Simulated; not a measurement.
# Re (P6_3/mmc, 2 atoms in the cell): pressure against volume, fitted and tested on a withheld row

System: Re (P6_3/mmc, 2 atoms in the cell), 2 Re in the cell. From the study “Re (P6_3/mmc, 2 atoms in the cell): zone-centre modes under pressure”.

Method: DFT LDA, scalar-relativistic, plane waves, PAW; PAW set soft_1. Settings shared by all rows: cutoff 420 eV. Spin-orbit coupling is left out, which can matter for the heavy elements here. The PAW files were made for PBE; the program adapts parts of them to the functional of the run, but their partial waves stay those of PBE, an approximation that was not tested in this session. Only the zone centre was solved, so an instability at another wavevector cannot show here.

Each row is one cell with its response, relaxed at fixed volume as far as symmetry leaves anything free; energies are extrapolated to zero smearing, and E0 is that at rest; imaginary frequencies occur in the series; shape and atoms are relaxed in each cell where symmetry leaves them free; all runs use 18×18×12 k points and Methfessel-Paxton smearing of 0.2 eV.

Computed values, one withheld:

```tsv
volume (Å³/atom)	pressure (GPa)
12.898	53.74
13.184	40.57
13.471	28.74
13.757	18.11
14.044	?
14.187	4.17
14.331	0.00
14.617	-7.68
14.904	-14.58
15.19	-20.75
```

Q: Fit the rows given and predict the pressure at volume = 14.044 Å³/atom.

**Law.** The bulk modulus is B = −dP/d ln V, and it changes with volume, so the pressure is fitted as a parabola in u = ln(V/14.187). In symbols, P = c0 + c1 u + c2 u², with pressure in GPa.

**Fit.** Least squares on 9 rows gives c0 = 4.1279, c1 = -427.844 and c2 = 960.517.

```tsv
volume (Å³/atom)	u	computed	fit	computed − fit
12.898	-0.095254	53.74	53.597	0.143
13.184	-0.073322	40.57	40.662	-0.092
13.471	-0.051787	28.74	28.861	-0.121
13.757	-0.030778	18.11	18.206	-0.096
14.187	0	4.17	4.128	0.042
14.331	0.010099	0.00	-0.095	0.095
14.617	0.029859	-7.68	-7.791	0.111
14.904	0.049304	-14.58	-14.631	0.051
15.19	0.068311	-20.75	-20.616	-0.134
```

At V = 14.187, where u = 0, the slope gives B = −dP/d ln V = 428 GPa. The fit crosses zero pressure at u = 0.00987, V = 14.33 Å³/atom.

**Prediction.** At volume = 14.044 Å³/atom, u = -0.010131, so the law predicts 8.561 GPa. The computed value is 8.57 GPa, 0.009 above the prediction. The row lies between fitted rows, so this is an interpolation. The miss is smaller than the rms residual of the fit, 0.103.

Measured cost of this study's runs, whether or not they are used above (LDA, Re, 2 atoms, cutoff 420 eV), all on 4 threads of Arm Neoverse V1, shared host:

| run | k-mesh | runs | wall time |
| --- | --- | --- | --- |
| cell relaxation | 9×9×4 | 1 | 1.9 s |
| cell relaxation | 18×18×10 | 1 | 7 s |
| cell relaxation | 18×18×12 | 10 | 4 to 8.1 s each |
| DFPT phonons | 18×18×12 | 10 | 21 to 26 s each |

[Logs are printed without paths, hosts, clocks, repeated set-up lines and the standing remarks that a program may print on its own settings, such as how far it seeks lower states.]

[Hosts, paths, dates, database ids (printed as entryN), source tags and the programs' standing remarks are cut or masked in the printed files.]
